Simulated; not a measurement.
## LiCoBO3: paramagnetic NMR shifts

Wanted: contact shifts and dipolar anisotropies of 7Li, 11B and 17O in paramagnetic LiCoBO3 at 298 K.

Method: DFT, PBEsol+U, plane-wave PAW, default files (PAW set soft_2), collinear spin, scalar-relativistic.

## (1) Starting point

It takes space group P-6 (No. 174, hexagonal). The conventional cell has a = 8.234 Å, b = 8.234 Å, c = 3.116 Å, α = 90.00°, β = 90.00°, γ = 120.00°. Co has 4 O at 1.93 to 2.05 Å nearest. Nearest to O lie 1 B at 1.39 Å and 1 Co at 1.93 Å and 2 Li at 2.14 Å. Nearest to O lie 1 B at 1.38 Å and 1 Co at 1.94 Å and 2 Li at 2.14 Å. Nearest to O lie 1 B at 1.39 Å and 2 Co at 2.05 Å and 1 Li at 2.12 Å. Nearest to B lie 3 O at 1.39 Å. Nearest to B lie 3 O at 1.39 Å. Farther neighbours and most contacts between anions are not listed. That group holds within 0.01 Å; judged at 0.001 Å it is Pm (No. 6).

The cell is a computed entry of the Materials Project; it need not be the form that is stable at ambient conditions. The atoms were relaxed beforehand at this level of theory at fixed cell, with all moments parallel.

## (2) Saturated spin state

The hyperfine field is read from the state with all Co moments parallel, which stands for the saturated paramagnet. A Hubbard U holds the open shell closer to the ion than the plain functional does, which changes how much spin reaches the ligands.

input.yaml

```yaml
crystal:
  lattice:
    - [8.2334131423, 0.0, 0.0]
    - [0.0, 3.1161155001, 0.0]
    - [-4.1163543486, 0.0, 7.1328032201]
  atoms:
    - { symbol: Co, position: [0.7957635487, 0.0, 0.9888005367], spin: 3.0 }
    - { symbol: Co, position: [0.1930589481, 0.0, 0.7042980051], spin: 3.0 }
    - { symbol: Co, position: [0.5112779263, 0.0, 0.3069940789], spin: 3.0 }
    - { symbol: O, position: [0.2805002804, 0.0, 0.5267918951] }
    - { symbol: O, position: [0.973159037, 0.0, 0.2537130053] }
    - { symbol: O, position: [0.2463097798, 0.0, 0.2194804865] }
    - { symbol: O, position: [0.938862979, 0.0, 0.8602342826] }
    - { symbol: O, position: [0.6397209825, 0.0, 0.5785920311] }
    - { symbol: O, position: [0.9214250978, 0.0, 0.5611385755] }
    - { symbol: O, position: [0.6112967382, 0.5, 0.9168557464] }
    - { symbol: O, position: [0.3055855576, 0.5, 0.8887358046] }
    - { symbol: O, position: [0.5831194452, 0.5, 0.1943728783] }
    - { symbol: B, position: [0.1666661046, 0.0, 0.3333339194] }
    - { symbol: B, position: [0.5000026438, 0.5, 0.9999964757] }
    - { symbol: B, position: [0.8333305191, 0.0, 0.6666636711] }
    - { symbol: Li, position: [0.8789773025, 0.5, 0.3658013445] }
    - { symbol: Li, position: [0.4868497481, 0.5, 0.6210623881] }
    - { symbol: Li, position: [0.1342383613, 0.5, 0.0131408753] }
magnetization:
  spin_polarized: true
kpoints:
  mp_grid: { grid: [4, 8, 4] }
scf:
  lower_state_search: "off"
  occupations: { method: fermi_dirac, width: 0.02 }
hamiltonian:
  xc: pbesol
  hubbard: [{ species: Co, l: d, u_eff: 3.3 }]
output:
  efg:
    contact_densities: true
    quadrupole_moments_barn: { Co: 0.42, O: -0.02558, B: 0.04059, Li: -0.0401 }
  forces: false
  write_density: true
  write_potential: true
  elf: true
  volumetric_format: npy
```

Launch:

```sh
dft run input.yaml --threads 4 --pin off --max-ram 16384MiB --backend cpu --events-out ev --progress --plain --runs-dir out
```

Numbers of over 12 decimals in the logs are rounded to 6 here.

What it wrote:

```text
[a pick of lines, long numbers rounded; other set-up, energy and force rows are left out]
Functional definition: PBEsol
Crystal: 18 atoms, lattice volume = 183.001 Å³
Basis set: ecut = 420 eV, 3581 PW (Γ)
Symmetry: 2 space group operations
Magnetic group: BNS 6.18 (UNI 25), of the structure as read, at distance tolerance 5.7e-5 Å
k-points: 50 of 128 (time reversal used)
Functional: x = pbesol(κ = 0.804, μ = 0.123457), c = pbesol(β = 0.046)
SCF iter   1: F=—  HF=-21428.822312 eV  |F-HF|=—  |Δ(HF+E_count)|=         —  Δρ=3.92e-1 (↑9.28e-2 ↓3.92e-1)  dr2=3.55e2  dr2_m=4.15e1  M=1.944 μB ∫|m|=1.967 μB  β_m=0.30  ethr=3.10e-3  ⟨swp⟩=6.1  Hψ=32067  notcnv=0  defer=55
preconditioner: auto → Kerker (q_TF=auto, 2.553 Å⁻¹)  [metal: Δε(μ)=0.006 eV  Ē_g=14.575 eV  σ=0.020 eV  W_gap=0.07  n_scr=56 (ndim 8)  ℏωp=26.5 eV  f_vac=0.000  D(μ)=14.30/eV (n_scr^D=146)]
SCF iter   2: F=—  HF=-21401.273403 eV  |F-HF|=—  |Δ(HF+E_count)|=    2.75e1  Δρ=8.53e-2 (↑8.19e-2 ↓8.53e-2)  dr2=2.51e1  dr2_m=5.56e-1  M=9.000 μB ∫|m|=9.116 μB  β_m=0.30  ethr=3.10e-3  ⟨swp⟩=4.0  Hψ=19824  notcnv=0  defer=1348
SCF iter   3: F=—  HF=-21397.173045 eV  |F-HF|=—  |Δ(HF+E_count)|=    4.10e0  Δρ=4.76e-2 (↑3.98e-2 ↓4.76e-2)  dr2=6.75e0  dr2_m=6.64e-1  M=9.000 μB ∫|m|=9.037 μB  β_m=0.30  ethr=3.10e-3  ⟨swp⟩=2.6  Hψ=16962  notcnv=0  defer=1488
SCF iter   4: F=—  HF=-21397.798614 eV  |F-HF|=—  |Δ(HF+E_count)|=   6.26e-1  Δρ=3.30e-2 (↑2.31e-2 ↓3.30e-2)  dr2=3.10e0  dr2_m=3.67e-1  M=9.000 μB ∫|m|=9.032 μB  β_m=0.56  ethr=3.10e-3  ⟨swp⟩=2.2  Hψ=12917  notcnv=0  defer=1518
SCF iter   5: F=—  HF=-21399.878779 eV  |F-HF|=—  |Δ(HF+E_count)|=    2.08e0  Δρ=2.32e-2 (↑1.46e-2 ↓2.32e-2)  dr2=1.57e0  dr2_m=5.33e-2  M=9.000 μB ∫|m|=9.043 μB  β_m=0.57  ethr=2.52e-3  ⟨swp⟩=2.9  Hψ=13375  notcnv=0  defer=1488
SCF iter   6: F=—  HF=-21399.907089 eV  |F-HF|=—  |Δ(HF+E_count)|=   2.83e-2  Δρ=8.74e-3 (↑3.83e-3 ↓8.74e-3)  dr2=2.57e-1  dr2_m=3.09e-2  M=9.000 μB ∫|m|=9.040 μB  β_m=0.77  ethr=1.27e-3  ⟨swp⟩=2.3  Hψ=12535  notcnv=0  defer=1482
SCF iter   7: F=—  HF=-21399.898591 eV  |F-HF|=—  |Δ(HF+E_count)|=   8.50e-3  Δρ=3.84e-3 (↑3.04e-3 ↓3.84e-3)  dr2=8.85e-2  dr2_m=2.23e-3  M=9.000 μB ∫|m|=9.036 μB  β_m=0.76  ethr=2.09e-4  ⟨swp⟩=2.7  Hψ=11472  notcnv=0  defer=1482
SCF iter   8: F=—  HF=-21399.895587 eV  |F-HF|=—  |Δ(HF+E_count)|=   3.00e-3  Δρ=2.69e-3 (↑1.50e-3 ↓2.69e-3)  dr2=3.47e-2  dr2_m=1.43e-3  M=9.000 μB ∫|m|=9.034 μB  β_m=0.88  ethr=7.19e-5  ⟨swp⟩=2.8  Hψ=11957  notcnv=0  defer=1482
SCF iter   9: F=—  HF=-21399.895826 eV  |F-HF|=—  |Δ(HF+E_count)|=   2.39e-4  Δρ=1.26e-3 (↑8.71e-4 ↓1.26e-3)  dr2=8.22e-3  dr2_m=1.98e-4  M=9.000 μB ∫|m|=9.034 μB  β_m=0.85  ethr=2.82e-5  ⟨swp⟩=2.9  Hψ=12726  notcnv=0  defer=1482
SCF iter  10: F=—  HF=-21399.894409 eV  |F-HF|=—  |Δ(HF+E_count)|=   1.42e-3  Δρ=4.31e-4 (↑3.84e-4 ↓4.31e-4)  dr2=2.33e-3  dr2_m=1.88e-5  M=9.000 μB ∫|m|=9.034 μB  β_m=0.92  ethr=6.68e-6  ⟨swp⟩=2.2  Hψ=13229  notcnv=0  defer=1473
[...]
SCF iter  12: F=—  HF=-21399.894148 eV  |F-HF|=—  |Δ(HF+E_count)|=   1.23e-4  Δρ=1.87e-4 (↑1.46e-4 ↓1.87e-4)  dr2=3.61e-4  dr2_m=4.31e-6  M=9.000 μB ∫|m|=9.034 μB  β_m=0.97  ethr=7.75e-7  ⟨swp⟩=2.0  Hψ=11408  notcnv=0  defer=1473
SCF iter  13: F=—  HF=-21399.894116 eV  |F-HF|=—  |Δ(HF+E_count)|=   3.17e-5  Δρ=1.02e-4 (↑5.71e-5 ↓1.02e-4)  dr2=6.51e-5  dr2_m=2.45e-6  M=9.000 μB ∫|m|=9.034 μB  β_m=0.99  ethr=2.93e-7  ⟨swp⟩=2.1  Hψ=11240  notcnv=0  defer=1473
SCF iter  14: F=—  HF=-21399.894415 eV  |F-HF|=—  |Δ(HF+E_count)|=   2.99e-4  Δρ=6.73e-5 (↑5.32e-5 ↓6.73e-5)  dr2=1.65e-5  dr2_m=5.44e-7  M=9.000 μB ∫|m|=9.034 μB  β_m=0.99  ethr=5.29e-8  ⟨swp⟩=2.0  Hψ=12896  notcnv=0  defer=1473
SCF iter  15: F=—  HF=-21399.894421 eV  |F-HF|=—  |Δ(HF+E_count)|=   5.98e-6  Δρ=7.09e-5 (↑5.98e-5 ↓7.09e-5)  dr2=1.64e-5  dr2_m=3.68e-7  M=9.000 μB ∫|m|=9.034 μB  β_m=0.87  ethr=1.34e-8  ⟨swp⟩=2.0  Hψ=13077  notcnv=0  defer=1473
SCF iter  16: F=—  HF=-21399.894421 eV  |F-HF|=—  |Δ(HF+E_count)|=   3.11e-7  Δρ=2.01e-5 (↑1.03e-5 ↓2.01e-5)  dr2=1.09e-6  dr2_m=9.48e-8  M=9.000 μB ∫|m|=9.034 μB  β_m=0.94  ethr=1.33e-8  ⟨swp⟩=2.0  Hψ=13077  notcnv=0  defer=1473
SCF iter  17: F=—  HF=-21399.894423 eV  |F-HF|=—  |Δ(HF+E_count)|=   1.70e-6  Δρ=1.64e-5 (↑1.06e-5 ↓1.64e-5)  dr2=8.65e-7  dr2_m=5.37e-8  M=9.000 μB ∫|m|=9.034 μB  β_m=0.97  ethr=8.85e-10  ⟨swp⟩=2.0  Hψ=13077  notcnv=0  defer=1473
SCF iter  18: F=—  HF=-21399.894424 eV  |F-HF|=—  |Δ(HF+E_count)|=   1.04e-6  Δρ=1.76e-5 (↑1.55e-5 ↓1.76e-5)  dr2=1.02e-6  dr2_m=3.06e-8  M=9.000 μB ∫|m|=9.034 μB  β_m=0.82  ethr=7.04e-10  ⟨swp⟩=2.0  Hψ=13077  notcnv=0  defer=1473
SCF iter  19: F=—  HF=-21399.894424 eV  |F-HF|=—  |Δ(HF+E_count)|=   2.56e-7  Δρ=7.15e-6 (↑5.18e-6 ↓7.15e-6)  dr2=1.95e-7  dr2_m=1.09e-8  M=9.000 μB ∫|m|=9.034 μB  β_m=0.82  ethr=7.04e-10  ⟨swp⟩=2.0  Hψ=12981  notcnv=0  defer=1473
SCF iter  20: F=—  HF=-21399.894424 eV  |F-HF|=—  |Δ(HF+E_count)|=   2.51e-7  Δρ=4.27e-6 (↑2.69e-6 ↓4.27e-6)  dr2=1.02e-7  dr2_m=3.11e-9  M=9.000 μB ∫|m|=9.034 μB  β_m=0.91  ethr=8.13e-11  ⟨swp⟩=12.0  Hψ=34030  notcnv=0
[...]
Free energy (F): -21399.894424 eV
Fermi energy:    7.002676 eV
--- PAW observables at the nuclei: V_zz in 10²¹ V/m², potentials from the cell's mean, atoms counted from 1 ---
  atom   1  Co V_zz =    -1.526332   η = 0.9099   by run symmetry: allowed   C_q = -15.5007 MHz
            electrostatic potential = -3380.173679 V   contact ρ = 114426.550754 e/Å³   contact ρ_s (e/Å³): all electrons -2.519973, valence +4.267173
  atom   2  Co V_zz =    -1.545605   η = 0.8957   by run symmetry: allowed   C_q = -15.6965 MHz
            electrostatic potential = -3380.173478 V   contact ρ = 114426.549572 e/Å³   contact ρ_s (e/Å³): all electrons -2.521381, valence +4.265891
  atom   3  Co V_zz =    -1.532815   η = 0.9049   by run symmetry: allowed   C_q = -15.5666 MHz
            electrostatic potential = -3380.173395 V   contact ρ = 114426.549095 e/Å³   contact ρ_s (e/Å³): all electrons -2.520413, valence +4.266859
  atom   4  O  V_zz =    +6.232099   η = 0.3848   by run symmetry: allowed   C_q = -3.8547 MHz
            electrostatic potential = -620.762630 V   contact ρ = 2141.474607 e/Å³   contact ρ_s (e/Å³): all electrons +0.315350, valence +0.435402
  atom   5  O  V_zz =    +6.227275   η = 0.3840   by run symmetry: allowed   C_q = -3.8517 MHz
            electrostatic potential = -620.762569 V   contact ρ = 2141.475396 e/Å³   contact ρ_s (e/Å³): all electrons +0.314987, valence +0.434999
  atom   6  O  V_zz =    +6.222878   η = 0.3833   by run symmetry: allowed   C_q = -3.8490 MHz
            electrostatic potential = -620.762451 V   contact ρ = 2141.475745 e/Å³   contact ρ_s (e/Å³): all electrons +0.315282, valence +0.435364
  atom   7  O  V_zz =    +4.758913   η = 0.0946   by run symmetry: allowed   C_q = -2.9435 MHz
            electrostatic potential = -620.752612 V   contact ρ = 2141.834711 e/Å³   contact ρ_s (e/Å³): all electrons +0.364920, valence +0.481238
  atom   8  O  V_zz =    +4.757149   η = 0.0961   by run symmetry: allowed   C_q = -2.9424 MHz
            electrostatic potential = -620.753263 V   contact ρ = 2141.835011 e/Å³   contact ρ_s (e/Å³): all electrons +0.364616, valence +0.480883
  atom   9  O  V_zz =    +4.752659   η = 0.0944   by run symmetry: allowed   C_q = -2.9396 MHz
            electrostatic potential = -620.753503 V   contact ρ = 2141.836316 e/Å³   contact ρ_s (e/Å³): all electrons +0.365128, valence +0.481553
  atom  10  O  V_zz =    -6.994671   η = 0.4264   by run symmetry: allowed   C_q = +4.3264 MHz
            electrostatic potential = -619.712982 V   contact ρ = 2141.606295 e/Å³   contact ρ_s (e/Å³): all electrons +0.697075, valence +0.826372
  atom  11  O  V_zz =    -6.998186   η = 0.4268   by run symmetry: allowed   C_q = +4.3285 MHz
            electrostatic potential = -619.713055 V   contact ρ = 2141.604856 e/Å³   contact ρ_s (e/Å³): all electrons +0.696851, valence +0.826027
  atom  12  O  V_zz =    -7.002049   η = 0.4272   by run symmetry: allowed   C_q = +4.3309 MHz
            electrostatic potential = -619.713127 V   contact ρ = 2141.604213 e/Å³   contact ρ_s (e/Å³): all electrons +0.697218, valence +0.826439
  atom  13  B  V_zz =    +2.389025   η = 0.0004   by run symmetry: allowed   C_q = +2.3447 MHz
            electrostatic potential = -322.450254 V   contact ρ = 481.782142 e/Å³   contact ρ_s (e/Å³): all electrons +0.075056, valence +0.077573
  atom  14  B  V_zz =    +2.746321   η = 0.0004   by run symmetry: allowed   C_q = +2.6954 MHz
            electrostatic potential = -321.383892 V   contact ρ = 481.906856 e/Å³   contact ρ_s (e/Å³): all electrons +0.058656, valence +0.075138
  atom  15  B  V_zz =    +2.500027   η = 0.0002   by run symmetry: allowed   C_q = +2.4537 MHz
            electrostatic potential = -322.657888 V   contact ρ = 481.922226 e/Å³   contact ρ_s (e/Å³): all electrons +0.035242, valence +0.039598
  atom  16  Li V_zz =    +0.152176   η = 0.6166   by run symmetry: allowed   C_q = -0.1476 MHz
            electrostatic potential = -168.735928 V   contact ρ = 92.895899 e/Å³   contact ρ_s (e/Å³): all electrons -0.002355, valence -0.002351
  atom  17  Li V_zz =    +0.152501   η = 0.6129   by run symmetry: allowed   C_q = -0.1479 MHz
            electrostatic potential = -168.735646 V   contact ρ = 92.895865 e/Å³   contact ρ_s (e/Å³): all electrons -0.002359, valence -0.002355
  atom  18  Li V_zz =    +0.151319   η = 0.6203   by run symmetry: allowed   C_q = -0.1467 MHz
            electrostatic potential = -168.735047 V   contact ρ = 92.895841 e/Å³   contact ρ_s (e/Å³): all electrons -0.002360, valence -0.002356
--- Band table (eV; the first three rows and the last of 100) ---
  k-point 0 ↑: bands = ["-89.8395", "-89.8393", "-89.8392", "-53.4396", "-53.4393", "-53.4393", "-53.2361", "-53.2361", "-53.2357", "-53.0881", "-53.0879", "-53.0877", "-37.0767", "-37.0761", "-37.0758", "-14.2431", "-13.3207", "-13.1133", "-12.8823", "-12.8822", "-11.9228", "-11.9224", "-11.7685", "-11.7681", "-1.9243", "-1.0688", "-0.8810", "-0.8803", "-0.7932", "-0.3530", "-0.3524", "0.0404", "0.0405", "0.1279", " [...]
  k-point 1 ↑: bands = ["-89.8395", "-89.8393", "-89.8392", "-53.4396", "-53.4393", "-53.4393", "-53.2361", "-53.2361", "-53.2357", "-53.0881", "-53.0879", "-53.0877", "-37.0767", "-37.0761", "-37.0758", "-14.2389", "-13.3170", "-13.1444", "-12.8810", "-12.8666", "-11.9236", "-11.9012", "-11.7835", "-11.7658", "-1.9332", "-1.0873", "-0.9285", "-0.8832", "-0.8321", "-0.3752", "-0.2697", "0.0593", "0.1207", "0.1280", " [...]
  k-point 2 ↑: bands = ["-89.8395", "-89.8393", "-89.8393", "-53.4396", "-53.4393", "-53.4393", "-53.2361", "-53.2361", "-53.2357", "-53.0881", "-53.0879", "-53.0877", "-37.0767", "-37.0761", "-37.0758", "-14.2347", "-13.3063", "-13.1829", "-12.8804", "-12.8490", "-11.9246", "-11.8776", "-11.8015", "-11.7635", "-1.9425", "-1.1050", "-0.9681", "-0.8853", "-0.8663", "-0.3957", "-0.2018", "0.0930", "0.1281", "0.1973", " [...]
  k-point 49 ↓: bands = ["-86.7414", "-86.7412", "-86.7412", "-50.2718", "-50.2716", "-50.2715", "-50.2006", "-50.2006", "-50.2004", "-50.1975", "-50.1975", "-50.1972", "-37.0697", "-37.0691", "-37.0689", "-13.7768", "-12.8914", "-12.7837", "-12.4947", "-12.4944", "-11.6151", "-11.5500", "-11.4666", "-11.4199", "-1.1151", "-0.9376", "-0.3497", "-0.2052", "-0.1865", "-0.0572", "0.4145", "0.5699", "0.6417", "0.8340", " [...]
Occupation matrices written to <dir>
[key lines of the parts left out:]
SCF converged after 21 iterations
Magnetization: 9.0000 μB (66.0000 up, 57.0000 down)
```

Wall time 98 s (4 threads of Arm Neoverse V1, shared host); peak memory 1.5 GiB; 6.2 min of CPU time.

The cell holds 9.00 μB on 3 Co, so S = 1.50. The contact field is B = (2μ₀/3) μB ρ_s, 7.769 T for 1 e/Å³, and A_iso = γB/(2πS) sums over all ions. The valence part leaves out the polarisation of the shells that the files keep in the core (H has none; for Li and Na most or all inner electrons count as valence):

```tsv
site	atom	atoms in cell	links to Co	field (T)	valence part (T)	A_iso (MHz)
Li	16	3	6 Co through links of 99 to 105° (6)	-0.0183	-0.0183	-0.202
B(1)	13	1	3 Co through links of 125° (3)	0.583	0.603	5.31
B(2)	14	1	6 Co through links of 116° (6)	0.456	0.584	4.15
B(3)	15	1	3 Co through links of 115° (3)	0.274	0.308	2.49
O(1)	4	3	bonded to 1 Co at 1.93 Å	2.45	3.38	-9.43
O(2)	7	3	bonded to 1 Co at 1.94 Å	2.84	3.74	-10.9
O(3)	10	3	bonded to 2 Co at 2.05 Å	5.42	6.42	-20.8
```

Spin density in the ac plane at fractional y = 0.000, with atoms of Co and O and B within 0.2 Å of it.

Ten even steps from '0' (0.0 e/Å³) to '9' (8.3 e/Å³), each cell a mean:
```
00000000000000000382000
00000000000000000210000
00000000000000000000000
00000000000000000000000
00000000000000000000000
00003310000000000000000
00039610000000000000000
00024100000000000000000
00000000000000000000000
00000000000000000000000
00000000000000000000000
00000000000000000000000
00000000000000000000000
00000000000000000000000
00000000000132000000000
00000000001682000000000
00000000002620000000000
00000000001100000000000
00000000000000000000000
00000000000000000000000
00000000000000000000000
00000000000000000012000
00000000000000000284000
```
Columns run along a (8.2 Å), rows up along c (8.2 Å). Atoms in or near the plane, at fractional coordinates: Co at (0.80, 0.99), Co at (0.19, 0.70), Co at (0.51, 0.31), O at (0.28, 0.53), O at (0.97, 0.25), O at (0.25, 0.22), O at (0.94, 0.86), O at (0.64, 0.58), O at (0.92, 0.56), B at (0.17, 0.33), B at (0.83, 0.67).

(Part 1 of 2 ends here.)

[Logs are printed without paths, hosts, clocks, repeated set-up lines and the standing remarks that a program may print on its own settings, such as how far it seeks lower states.]

[Hosts, paths, dates, database ids (printed as entryN), source tags and the programs' standing remarks are cut or masked in the printed files.]
